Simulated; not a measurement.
**NaBi (P4/mmm): phonons up a ladder of methods**

Aim: how much do the phonons of NaBi (P4/mmm) hang on the functional and the potentials, and what does each cost?

Calculated with an electronic-structure code; DFT PBEsol, scalar-relativistic, plane waves, PAW; PAW set soft_1, in the first sound run; inputs show where later runs differ.

**1. The starting structure**

It takes space group P4/mmm (No. 123, tetragonal). Conventional cell: a = 3.405 Å, b = 3.405 Å, c = 4.867 Å, α = 90.00°, β = 90.00°, γ = 90.00°. Nearest to Na lie 4 Na at 3.41 Å and 8 Bi at 3.42 Å. Nearest to Bi lie 4 Bi at 3.41 Å and 8 Na at 3.42 Å. Farther neighbours are not listed.

**2. Bringing the structure to rest**

Harmonic phonons are second derivatives at a point where the forces vanish, and they are wanted at zero stress, so atoms and cell are relaxed first.

Input file input.yaml:

```yaml
crystal:
  lattice:
    - [3.40520362, 0.0, 0.0]
    - [0.0, 3.40520362, 0.0]
    - [0.0, 0.0, 4.86713862]
  atoms:
    - { symbol: Na, position: [0.5, 0.5, 0.5] }
    - { symbol: Bi, position: [0.0, 0.0, 0.0] }
kpoints:
  mp_grid: { grid: [12, 12, 10] }
hamiltonian:
  xc: pbesol
  pseudopotentials: { kind: paw, paw: { folder: soft_1 }, xc_functional: pbe }
scf:
  occupations: { method: gaussian, width: 0.1 }
output:
  forces: true
  stress: true
  eigenvalues: true
  write_density: true
  write_potential: true
  elf: true
  volumetric_format: npy
relax:
  adjacent_minimum: "off"
  f_tol: 0.005
  max_steps: 80
  cell: { stress_tol: 0.05 }
```

Command:

```sh
$ dft run input.yaml --threads 8 --pin off --max-ram 16384MiB --backend cpu --events-out ev --progress --plain --runs-dir out
```

Numbers of over 12 decimals in the logs are rounded to 6 here.

The program printed:

```text
Engine: dft, x86_64-unknown-linux-gnu
Pseudopotentials: kind: paw
Pseudopotential: Na, paw, valence charge 9, recommended cutoff 420 eV (normal), soft_1/Na.paw
Pseudopotential: Bi, paw, valence charge 15, recommended cutoff 420 eV (normal), soft_1/Bi.paw
Functional definition: PBEsol
  exchange = pbesol_x
  correlation = pbesol_c
Crystal: 2 atoms, lattice volume = 56.436 Å³
Basis set: ecut = 420 eV, 1093 PW (Γ), exchange–correlation on 48×48×72 points (8 copies of the dense FFT grid, shifted against one another)
Bands: 16, of which v1, the nominal top of the filled ones, is band 12 counted from 1 (11 counted from 0)
Symmetry: 16 space group operations
Space group: P4/mmm (ITA 123), of the structure as read, at distance tolerance 3.8e-5 Å
k-points: 168 of 1440
Non-local potential: Na, projectors of the file, l = 0: 3, l = 1: 2, l = 2: 1
Non-local potential: Bi, projectors of the file, l = 0: 2, l = 1: 2, l = 2: 2, l = 3: 1
PAW form: soft (Blöchl's): semilocal exchange-correlation on the pseudo side does not see the compensation charge
PAW frozen core: Na, regenerated for the run's functional, and the local potential with it (the file was generated under x = pbe(κ = 0.804, μ = 0.219515), c = pbe(β = 0.066725))
PAW frozen core: Bi, regenerated for the run's functional, and the local potential with it (the file was generated under x = pbe(κ = 0.804, μ = 0.219515), c = pbe(β = 0.066725))
PAW one-centre angular grid: Na, 110 points (default); XC on 64 Gauss nodes
PAW one-centre angular grid: Bi, 590 points (default); XC on 64 Gauss nodes
Initial density: superposition of atomic densities (chi_scale 0.1, normalization cell, long waves kept (reshape's long-wave potential 0.00 eV rms))
Initial wavefunctions: pseudopotential atomic-orbital guess
Functional: x = pbesol(κ = 0.804, μ = 0.123457), c = pbesol(β = 0.046)
SCF iter   1: F=—  HF=-13721.631347 eV  |F-HF|=—  |Δ(HF+E_count)|=         —  Δρ=4.35e-2  dr2=1.51e0  ethr=3.10e-3  ⟨swp⟩=5.8  Hψ=14547  notcnv=0
preconditioner: auto → Kerker (q_TF=auto, 2.366 Å⁻¹)  [metal: Δε(μ)=0.053 eV  Ē_g=8.830 eV  σ=0.100 eV  W_gap=0.29  n_scr=14 (ndim 8)  ℏωp=12.1 eV  f_vac=0.000  D(μ)=0.54/eV (n_scr^D=2)]
SCF iter   2: F=—  HF=-13721.207128 eV  |F-HF|=—  |Δ(HF+E_count)|=   4.24e-1  Δρ=2.03e-2  dr2=5.71e-1  ethr=3.10e-3  ⟨swp⟩=2.2  Hψ=6466  notcnv=0  defer=19
SCF iter   3: F=—  HF=-13721.003912 eV  |F-HF|=—  |Δ(HF+E_count)|=   2.03e-1  Δρ=5.48e-3  dr2=6.38e-2  ethr=2.38e-3  ⟨swp⟩=2.8  Hψ=4028  notcnv=0  defer=20
SCF iter   4: F=—  HF=-13720.978614 eV  |F-HF|=—  |Δ(HF+E_count)|=   2.53e-2  Δρ=2.08e-3  dr2=4.27e-3  ethr=2.66e-4  ⟨swp⟩=2.2  Hψ=4157  notcnv=0  defer=17
SCF iter   5: F=—  HF=-13720.977706 eV  |F-HF|=—  |Δ(HF+E_count)|=   9.09e-4  Δρ=6.07e-4  dr2=2.84e-4  ethr=1.78e-5  ⟨swp⟩=1.9  Hψ=3076  notcnv=0  defer=17
SCF iter   6: F=—  HF=-13720.977669 eV  |F-HF|=—  |Δ(HF+E_count)|=   3.67e-5  Δρ=1.69e-4  dr2=1.87e-5  ethr=1.18e-6  ⟨swp⟩=2.3  Hψ=4504  notcnv=0  defer=17
SCF iter   7: F=—  HF=-13720.977657 eV  |F-HF|=—  |Δ(HF+E_count)|=   1.17e-5  Δρ=4.14e-5  dr2=1.99e-6  ethr=7.81e-8  ⟨swp⟩=2.1  Hψ=3078  notcnv=0  defer=17
SCF iter   8: F=-13720.977658 eV  HF=-13720.977658 eV  |F-HF|=8.33e-9  |Δ(HF+E_count)|=   4.48e-7  Δρ=1.03e-5  dr2=9.28e-8  ethr=4.17e-10  ⟨swp⟩=8.9  Hψ=19401  notcnv=0
SCF 1 converged in 8 iterations: F = -13720.977658 eV  dr2 = 9.28e-8
  greatest PAW one-centre occupation: 0.999 electrons in one spin orbital (limit 2), on the Na atom at site 0 (counted from 0), in its partial waves of l = 0
relax step   1: F+E_penalty+E_count = -13720.97765793 eV  Δ(F+E_penalty+E_count) = +0.000e0 eV  max|allowed force component| = 6.390e-29 eV/Å  Δτ_max = 0.0000 Å  P = -0.615 GPa  Ω = 56.436 Å³  (8 SCF iters, dr2 threshold 1.00e-7 eV, accepted)
Crystal: 2 atoms, lattice volume = 55.595 Å³
Basis set: ecut = 420 eV, 1073 PW (Γ), exchange–correlation on 48×48×72 points (8 copies of the dense FFT grid, shifted against one another)
Initial density: handed on by an earlier stage of this run
Initial wavefunctions: those handed on with the density
iter 1 solved again at ethr=7.61e-7 eV; its pass at ethr=3.10e-3 eV (dr2=1.83e-4 eV) is discarded
SCF iter   1: F=—  HF=-13720.981519 eV  |F-HF|=—  |Δ(HF+E_count)|=         —  Δρ=5.17e-4  dr2=1.79e-4  ethr=7.61e-7  ⟨swp⟩=2.6  Hψ=19463  notcnv=0
preconditioner: auto → Kerker (q_TF=auto, 2.372 Å⁻¹)  [metal: Δε(μ)=0.025 eV  Ē_g=9.354 eV  σ=0.100 eV  W_gap=0.14  n_scr=14 (ndim 8)  ℏωp=12.2 eV  f_vac=0.000  D(μ)=0.57/eV (n_scr^D=2)]
SCF iter   2: F=—  HF=-13720.981471 eV  |F-HF|=—  |Δ(HF+E_count)|=   4.75e-5  Δρ=3.15e-4  dr2=7.78e-5  ethr=7.46e-7  ⟨swp⟩=1.0  Hψ=2688  notcnv=0
SCF iter   3: F=—  HF=-13720.981454 eV  |F-HF|=—  |Δ(HF+E_count)|=   1.69e-5  Δρ=5.56e-5  dr2=3.52e-6  ethr=3.24e-7  ⟨swp⟩=2.0  Hψ=3023  notcnv=0
SCF iter   4: F=—  HF=-13720.981454 eV  |F-HF|=—  |Δ(HF+E_count)|=   4.82e-7  Δρ=2.72e-5  dr2=5.07e-7  ethr=1.47e-8  ⟨swp⟩=2.7  Hψ=4573  notcnv=0
SCF iter   5: F=-13720.981454 eV  HF=-13720.981454 eV  |F-HF|=8.47e-9  |Δ(HF+E_count)|=   3.02e-8  Δρ=5.86e-6  dr2=3.20e-8  ethr=8.33e-10  ⟨swp⟩=9.2  Hψ=18551  notcnv=0
SCF 2 converged in 5 iterations: F = -13720.981454 eV  dr2 = 3.20e-8
relax step   2: F+E_penalty+E_count = -13720.98145378 eV  Δ(F+E_penalty+E_count) = -3.796e-3 eV  max|allowed force component| = 1.874e-29 eV/Å  Δτ_max = 0.0000 Å  P = -0.083 GPa  Ω = 55.595 Å³  energy of the carried Pulay correction = +4.228e-5 eV  (5 SCF iters, dr2 threshold 2.00e-7 eV, accepted)
Crystal: 2 atoms, lattice volume = 55.443 Å³
iter 1 solved again at ethr=1.50e-7 eV; its pass at ethr=3.10e-3 eV (dr2=3.60e-5 eV) is discarded
SCF iter   1: F=—  HF=-13720.981642 eV  |F-HF|=—  |Δ(HF+E_count)|=         —  Δρ=1.28e-4  dr2=7.32e-6  ethr=1.50e-7  ⟨swp⟩=3.5  Hψ=18153  notcnv=0
preconditioner: auto → Kerker (q_TF=auto, 2.373 Å⁻¹)  [metal: Δε(μ)=0.025 eV  Ē_g=9.369 eV  σ=0.100 eV  W_gap=0.14  n_scr=14 (ndim 8)  ℏωp=12.2 eV  f_vac=0.000  D(μ)=0.54/eV (n_scr^D=2)]
SCF iter   2: F=—  HF=-13720.981623 eV  |F-HF|=—  |Δ(HF+E_count)|=   1.91e-5  Δρ=7.75e-5  dr2=3.09e-6  ethr=3.05e-8  ⟨swp⟩=1.0  Hψ=2688  notcnv=0
SCF iter   3: F=—  HF=-13720.981623 eV  |F-HF|=—  |Δ(HF+E_count)|=   2.78e-7  Δρ=1.33e-5  dr2=1.19e-7  ethr=1.29e-8  ⟨swp⟩=2.0  Hψ=3005  notcnv=0
SCF iter   4: F=-13720.981623 eV  HF=-13720.981623 eV  |F-HF|=2.16e-9  |Δ(HF+E_count)|=   9.70e-9  Δρ=5.97e-6  dr2=2.49e-8  ethr=2.90e-10  ⟨swp⟩=9.1  Hψ=17301  notcnv=0
SCF 3 converged in 4 iterations: F = -13720.981623 eV  dr2 = 2.49e-8
relax step   3: F+E_penalty+E_count = -13720.98162305 eV  Δ(F+E_penalty+E_count) = -1.693e-4 eV  max|allowed force component| = 3.353e-30 eV/Å  Δτ_max = 0.0000 Å  P = +0.031 GPa  Ω = 55.443 Å³  energy of the carried Pulay correction = +5.017e-5 eV  (4 SCF iters, dr2 threshold 6.95e-8 eV, accepted)
Initial wavefunctions: pseudopotential atomic-orbital guess (no wavefunctions were taken with the density)
iter 1 solved again at ethr=1.76e-7 eV; its pass at ethr=3.10e-3 eV (dr2=4.23e-5 eV) is discarded
SCF iter   1: F=—  HF=-13720.981586 eV  |F-HF|=—  |Δ(HF+E_count)|=         —  Δρ=1.96e-5  dr2=4.26e-8  ethr=1.76e-7  ⟨swp⟩=4.0  Hψ=22435  notcnv=0
SCF iter   2: F=—  HF=-13720.981573 eV  |F-HF|=—  |Δ(HF+E_count)|=   1.28e-5  Δρ=1.04e-5  dr2=1.61e-8  ethr=1.78e-10  ⟨swp⟩=2.1  Hψ=4355  notcnv=0
SCF iter   3: F=—  HF=-13720.981573 eV  |F-HF|=—  |Δ(HF+E_count)|=   7.72e-8  Δρ=1.42e-6  dr2=2.21e-9  ethr=6.70e-11  ⟨swp⟩=1.9  Hψ=2909  notcnv=0
SCF iter   4: F=—  HF=-13720.981573 eV  |F-HF|=—  |Δ(HF+E_count)|=  1.93e-10  Δρ=6.69e-7  dr2=2.88e-10  ethr=9.22e-12  ⟨swp⟩=2.0  Hψ=2974  notcnv=0
SCF iter   5: F=-13720.981573 eV  HF=-13720.981573 eV  |F-HF|=3.64e-12  |Δ(HF+E_count)|=  1.73e-10  Δρ=1.17e-7  dr2=1.42e-11  ethr=1.00e-12  ⟨swp⟩=5.0  Hψ=12893  notcnv=0
SCF 4 converged in 5 iterations: F = -13720.981573 eV  dr2 = 1.42e-11
relax step   4: F+E_penalty+E_count = -13720.98157328 eV  Δ(F+E_penalty+E_count) = +4.977e-5 eV  max|allowed force component| = 4.758e-30 eV/Å  Δτ_max = 0.0000 Å  P = +0.031 GPa  Ω = 55.443 Å³  stress off target by 3.62e-2 GPa  SCF on the basis re-selected at this cell (its energy is not comparable with the rows above)  (5 SCF iters)
basis re-selected at this cell: Δ(F+E_penalty+E_count) = +4.977e-5 eV, ΔP = +0.000 GPa vs the last step (what re-selecting the basis moved, of the pressure what is left beyond the Pulay correction that the steps carried, after the strain that the cell walked since its last selection, with what the two solves' SCF thresholds leave and, on support functions, any second-order correction that the steps lacked; it is no m [...]
SCF converged after 5 iterations
Free energy (F): -13720.981573 eV
Harris-Foulkes:  -13720.981573 eV  (|F-HF|=3.64e-12)
Internal energy: -13720.978852 eV  (E = F + TS)
E sigma→0 (E₀):  -13720.980213 eV
Entropy (-TS):   -0.002721 eV (-1.361 meV/atom)
Fermi energy:    7.832253 eV
--- Per-component energies (eV) ---
  E_band       = -316.282996
  E_kinetic    = 368.603764
  E_local      = -2718.885891  (includes V_loc(G=0)·N_el)
  E_nonlocal   = 688.855650
  E_hartree    = 958.778601
  E_xc         = -186.692866
  E_vxc        = -177.974116  (∫ρ·V_xc dr)
  E_paw        = -10793.652778  (= ΣΔE_a)
  E_vpaw       = -394.439821  (= ΣTr[D̂ρ^β])
  E_aug_tail   = 0.000212  (compensation charges beyond the density's cutoff)
  E_ewald      = -2038.130032
  E_core_change = 0.144488  (= ΣΔE_core)
  E_smearing   = -0.002721  (= −TS)
  E_closure    = 0.000000  (closes the sum)
  Σ components = -13720.981573   (vs F -13720.981573, Δ=0.00e0)
--- Forces (eV/Å), atoms counted from 1 ---
  atom   1  Na    -0.00000000    -0.00000000     0.00000000
  atom   2  Bi     0.00000000     0.00000000     0.00000000
  max |Σ_I F_I| component: 9.42e-30 eV/Å
--- Stress (GPa, compression-positive) ---
        0.028786      -0.000000       0.000000
       -0.000000       0.028786      -0.000000
        0.000000      -0.000000       0.036241
  P = ⅓ Tr σ = 0.0313 GPa (0.313 kbar)
--- Band table (eV; the first three rows and the last of 168) ---
  k-point 0: bands = [... 8 lower, -14.5467, -4.2525, 5.6773, 8.1555, 10.9322, 10.9322, 14.2335, 14.7368]
  k-point 1: bands = [... 8 lower, -14.5467, -4.2364, 5.2951, 8.7038, 10.9466, 10.9466, 14.2680, 14.7871]
  k-point 2: bands = [... 8 lower, -14.5465, -4.1933, 4.6226, 9.8755, 10.9852, 10.9852, 14.3623, 14.9382]
  k-point 167: bands = [... 8 lower, -14.4832, -0.8524, 5.4089, 5.4089, 7.7024, 10.8317, 11.4222, 11.4222]
--- Relaxed structure (3 steps of the walk, 3 accepted, 1 SCFs on fresh bases) ---
  F+E_penalty+E_count = -13720.98157328 eV   max|allowed force component| = 4.758e-30 eV/Å   (the final SCF, on the basis selected at the relaxed cell)
  cell:  # Å, volume = 55.4429 Å³
    - [3.364790, 0, 0]
    - [0, 3.364790, 0]
    - [0, 0, 4.896995]
  atoms:
    - { symbol: Na, position: [0.5, 0.5, 0.500000] }
    - { symbol: Bi, position: [0, 0, 0] }
```

Run time: 4.6 s. Hardware: 8 threads of Intel Xeon 6975P-C (Granite Rapids), shared host; peak memory 0.57 GiB.

The steps of the relaxation:

| step | energy less that of the first step (eV) | largest force component (eV/Å) | pressure (GPa) | volume (Å³) |
| --- | --- | --- | --- | --- |
| 1 | 0.0000 | 0.0000 | -0.61 | 56.44 |
| 2 | -0.0038 | 0.0000 | -0.08 | 55.59 |
| 3 | -0.0040 | 0.0000 | 0.03 | 55.44 |
| 4* | -0.0039 | 0.0000 | 0.03 | 55.44 |

Relaxation steps marked * repeat the geometry before them on a plane-wave basis chosen anew for their cell, so energy and pressure can jump there.

The run keeps the 16 symmetry operations that it works with, so distortions that break them were not tested.

| conventional cell, symmetrised | before | after | change |
| --- | --- | --- | --- |
| a (Å) | 3.405 | 3.365 | -1.2 % |
| b (Å) | 3.405 | 3.365 | -1.2 % |
| c (Å) | 4.867 | 4.897 | +0.6 % |
| volume (Å³/atom) | 28.22 | 27.72 | -1.8 % |

Final coordinates:

```cif
data_structure
_symmetry_space_group_name_H-M 'P 1'
_symmetry_Int_Tables_number 1
_cell_length_a 3.3648
_cell_length_b 3.3648
_cell_length_c 4.8970
_cell_angle_alpha 90.000
_cell_angle_beta 90.000
_cell_angle_gamma 90.000
_cell_volume 55.44
loop_
_atom_site_label
_atom_site_type_symbol
_atom_site_fract_x
_atom_site_fract_y
_atom_site_fract_z
_atom_site_occupancy
Na1 Na 0.50000 0.50000 0.50000 1
Bi2 Bi 0.00000 0.00000 0.00000 1
```

This step gave:

```
pressure          : 0.03127 GPa
volume per atom   : 27.72 Å³
gap on the k-mesh : 0 eV
```

Valence density in the ac plane at fractional y = 0.500, with atoms of Na within 0.2 Å of it. It is the smooth field of the valence electrons, not physical close to the nuclei.

Ten steps, logarithmic in the rise over the least value, from '_' (0 e/Å³) to '@' (21 e/Å³):
```
......________________________....
....____________________________..
__________________________________
__________________________________
__________________________________
__________________________________
__________________________________
______________........____________
____________..::----::..__________
__________..--++****++--..________
__________::++##%%%%##++::________
________..--**%%@@@@%%**--..______
________..--**%%@@@@%%**--..______
__________::++##%%%%##++::________
__________..--++****++--..________
____________..::----::..__________
______________........____________
__________________________________
__________________________________
__________________________________
__________________________________
__________________________________
....____________________________..
......________________________....
......________________________....
```
Columns run along a (3.4 Å), rows up along c (4.9 Å). Atoms in or near the plane, at fractional coordinates: Na at (0.50, 0.50).

ELF in the ac plane at fractional y = 0.500, with atoms of Na within 0.2 Å of it. It is the smooth field of the valence electrons, not physical close to the nuclei.

Values, 20 rows by 14 columns, each cell a mean:
```
0.34 0.33 0.30 0.26 0.21 0.16 0.12 0.11 0.12 0.17 0.22 0.27 0.31 0.33
0.34 0.33 0.30 0.27 0.21 0.16 0.12 0.11 0.12 0.17 0.22 0.27 0.31 0.33
0.34 0.33 0.30 0.26 0.21 0.15 0.11 0.10 0.11 0.16 0.22 0.27 0.31 0.33
0.33 0.32 0.29 0.25 0.18 0.11 0.08 0.06 0.08 0.13 0.19 0.26 0.30 0.33
0.31 0.30 0.25 0.17 0.09 0.04 0.03 0.03 0.03 0.05 0.11 0.19 0.26 0.30
0.27 0.24 0.17 0.08 0.03 0.03 0.06 0.07 0.05 0.03 0.04 0.09 0.18 0.25
0.21 0.16 0.08 0.03 0.04 0.18 0.32 0.37 0.31 0.15 0.03 0.04 0.09 0.17
0.13 0.09 0.03 0.03 0.19 0.48 0.56 0.57 0.56 0.43 0.15 0.03 0.04 0.10
0.07 0.04 0.02 0.09 0.41 0.58 0.49 0.43 0.51 0.57 0.35 0.07 0.02 0.05
0.06 0.03 0.02 0.13 0.47 0.56 0.40 0.30 0.43 0.58 0.41 0.10 0.02 0.04
0.07 0.04 0.02 0.10 0.43 0.58 0.47 0.40 0.49 0.57 0.36 0.08 0.02 0.05
0.11 0.07 0.03 0.04 0.26 0.54 0.58 0.56 0.58 0.50 0.21 0.03 0.03 0.08
0.19 0.15 0.07 0.03 0.05 0.23 0.39 0.44 0.38 0.18 0.04 0.03 0.08 0.16
0.26 0.23 0.15 0.07 0.03 0.04 0.08 0.10 0.07 0.03 0.03 0.08 0.17 0.24
0.31 0.29 0.24 0.16 0.08 0.04 0.02 0.02 0.02 0.04 0.09 0.17 0.25 0.30
0.33 0.32 0.29 0.23 0.16 0.09 0.06 0.05 0.06 0.11 0.17 0.24 0.29 0.32
0.34 0.33 0.30 0.26 0.21 0.14 0.11 0.10 0.11 0.16 0.22 0.27 0.31 0.33
0.34 0.33 0.30 0.27 0.21 0.16 0.12 0.11 0.12 0.17 0.22 0.27 0.31 0.33
0.34 0.33 0.30 0.26 0.21 0.16 0.12 0.11 0.12 0.17 0.22 0.27 0.31 0.33
0.34 0.33 0.30 0.26 0.21 0.16 0.12 0.11 0.12 0.17 0.22 0.27 0.31 0.33
```
Columns run along a (3.4 Å), rows up along c (4.9 Å). Atoms in or near the plane, at fractional coordinates: Na at (0.50, 0.50).

Electrostatic potential energy in the ac plane at fractional y = 0.500, with atoms of Na within 0.2 Å of it. With pseudopotentials it is smooth inside the atoms' cores, unlike the true potential.

Ten even steps from '0' (-56 eV) to '9' (11 eV):
```
99999999999999999
99999999999999999
99999999999999999
99999999999999999
99999999999999999
99999999999999999
99999999999999999
99999999889999999
99999987667899999
99999874224789999
99999740000479999
99998720000278999
99998720000278999
99999740000479999
99999874224789999
99999987667899999
99999999889999999
99999999999999999
99999999999999999
99999999999999999
99999999999999999
99999999999999999
99999999999999999
99999999999999999
99999999999999999
```
Columns run along a (3.4 Å; values clipped at the 3rd and 97th percentile), rows up along c (4.9 Å). Atoms in or near the plane, at fractional coordinates: Na at (0.50, 0.50).

In this step the volume went from 28.22 to 27.72 Å³/atom.

**3. Relaxing to small forces for the phonons**

Phonons need a cell at rest on their own settings, so the relaxation is repeated with tight tolerances on forces and stress on the k mesh and occupations of the first response run.

input.yaml, the sections that differ from step 2:

```yaml
crystal:
  lattice:
    - [3.3647902051, 0.0, 0.0]
    - [0.0, 3.3647902051, 0.0]
    - [0.0, 0.0, 4.8969954258]
  atoms:
    - { symbol: Na, position: [0.5, 0.5, 0.5] }
    - { symbol: Bi, position: [0.0, 0.0, 0.0] }
scf:
  occupations: { method: methfessel_paxton, width: 0.2 }
output:
  forces: true
  stress: true
  eigenvalues: true
relax:
  adjacent_minimum: "off"
  f_tol: 0.001
  max_steps: 60
  cell: { stress_tol: 0.01 }
# kpoints, hamiltonian: as in step 2
```

The program printed:

```text
[...]
Crystal: 2 atoms, lattice volume = 55.443 Å³
Basis set: ecut = 420 eV, 1073 PW (Γ), exchange–correlation on 48×48×72 points (8 copies of the dense FFT grid, shifted against one another)
Bands: 16, of which v1, the nominal top of the filled ones, is band 12 counted from 1 (11 counted from 0)
Symmetry: 16 space group operations
[...]
k-points: 168 of 1440
[...]
k-point 167: bands = [... 8 lower, -14.4918, -0.8619, 5.4009, 5.4009, 7.6966, 10.8227, 11.4143, 11.4143]
--- Relaxed structure (3 steps of the walk, 3 accepted, 1 SCFs on fresh bases) ---
[...]
cell:  # Å, volume = 55.4842 Å³
    - [3.365181, 0.0, 0.0]
    - [0.0, 3.365181, 0.0]
    - [0.0, 0.0, 4.899511]
  atoms:
    - { symbol: Na, position: [0.5, 0.5, 0.5] }
    - { symbol: Bi, position: [0.0, 0, 0.0] }
[key lines of the parts left out:]
SCF converged after 6 iterations
Free energy (F): -13720.979543 eV
Fermi energy:    7.827472 eV
P = ⅓ Tr σ = -0.0004 GPa (-0.004 kbar)
```

Elapsed: 4.3 s, on 8 threads; peak memory 0.56 GiB.

Little changed from the start: no atom moved by 0.005 Å and no cell edge by 0.1 %.

This step gave:

```yaml
pressure: -3.59e-4 GPa
volume_per_atom: 27.74 Å³
```

The forces vanish by symmetry and the pressure is 0.000 GPa, within the tolerances set. The cell now holds 27.74 Å³/atom.

(Continued in part 2 of 2.)

[Logs are printed without paths, hosts, clocks, repeated set-up lines and the standing remarks that a program may print on its own settings, such as how far it seeks lower states.]

[Hosts, paths, dates, database ids (printed as entryN), source tags and the programs' standing remarks are cut or masked in the printed files.]
